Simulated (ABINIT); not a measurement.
A series of runs on TiO2 (Rutile).

It takes space group P4_2/mnm (No. 136, tetragonal). Conventional cell: a = 4.592 Å, b = 4.592 Å, c = 2.957 Å, α = 90.00°, β = 90.00°, γ = 90.00°. Nearest to Ti lie 6 O at 1.95 to 1.98 Å. Nearest to O lie 3 Ti at 1.95 to 1.98 Å. Farther neighbours and most contacts between anions are not listed.

```xyz
6
Lattice="4.5922 0.0000 0.0000 0.0000 4.5922 0.0000 0.0000 0.0000 2.9574" Properties=species:S:1:pos:R:3 pbc="T T T"
Ti    0.0000    0.0000    0.0000
Ti    2.2961    2.2961    1.4787
O     1.4004    1.4004    0.0000
O     0.8957    3.6965    1.4787
O     3.1918    3.1918    0.0000
O     3.6965    0.8957    1.4787
```

The cell and positions come from the Crystallography Open Database and are kept as given unless a step says otherwise.

One G0W0 run on LDA (2×2×4 mesh, 157 bands, screening to 130.6 eV, Godby-Needs plasmon pole) corrected all points of the mesh. The rows give the highest filled level at some of them and its correction, each set counted from its own valence top. Program: ABINIT 10.8.3.

```
              k point  LDA level (eV)  correction (eV)
(0.000, 0.000, 0.500)          -1.442           -0.171
(0.500, 0.500, 0.000)          -1.078           -0.109
(0.500, 0.000, 0.500)          -1.049           -0.128
(0.500, 0.000, 0.250)         -0.8626           -0.070
(0.500, 0.000, 0.000)         -0.7531           -0.096
(0.500, 0.500, 0.500)         -0.6816           -0.087
                    Γ               0            0.000
```

**Question.** Fit the values against the LDA level by a straight line and predict the withheld point, (0.000, 0.000, 0.250) (LDA level = -0.4781). How good is the prediction?

Least squares: the means are x = -0.838 and y = -0.095 eV; Σ(x − x̄)(y − ȳ) = 0.1363 and Σ(x − x̄)² = 1.201, so the slope is 0.1135.

correction: 0.001 +0.1135 x eV, with an r.m.s. residual of 0.014 eV. It predicts -0.054 eV; the run gave -0.064 eV, a miss of −0.010 eV, 6 % of the range of the series. The prediction is good.

A rigid shift has slope zero. Here the highest filled band is stretched by 11.3 %, and over these points the correction spans 0.17 eV.

Limits: not at the basis limit; coarse k mesh.

Measured cost of this study's runs, whether or not they are used above (ABINIT, LDA, TiO2, 6 atoms, cutoff 38 Ha), all on 4 MPI ranks of Arm Neoverse V2, shared host:

| run | k-mesh | bands | screening cutoff | frequencies | wall time |
| --- | --- | --- | --- | --- | --- |
| SCF | 4×4×8 | – | – | – | 50 s |
| states at fixed density | 2×2×4 | 165 | – | – | 2.7 min |
| screening | 2×2×4 | 157 | 4.8 Ha | plasmon pole | 53 s |
| G0W0 self-energy | 2×2×4 | 157 | 4.8 Ha | plasmon pole | 2.2 min |

Each time is that of one step. Some steps read the files of earlier runs, which need not all be listed here.

[Paths, hosts, dates, memory and timing lines, banners, echoed tables and standing remarks are left out of the program output.]

[Logs are printed without paths, hosts, clocks, repeated set-up lines and the standing remarks that a program may print on its own settings, such as how far it seeks lower states.]

[Runs of the session that timed out or met a known fault of the program may be left out.]

[Hosts, paths, dates, database ids (printed as entryN), source tags and the programs' standing remarks are cut or masked in the printed files.]

[G0W0 gaps are taken among the corrected bands and points alone; a level outside them can change the order at an edge.]

[Where the unnamed code stands beside ABINIT at settings called matched, ABINIT's density can come from a denser mesh and the files from another edition; pairs whose starting gaps differed by over 0.03 eV were left out, so agreement reads better than it is.]
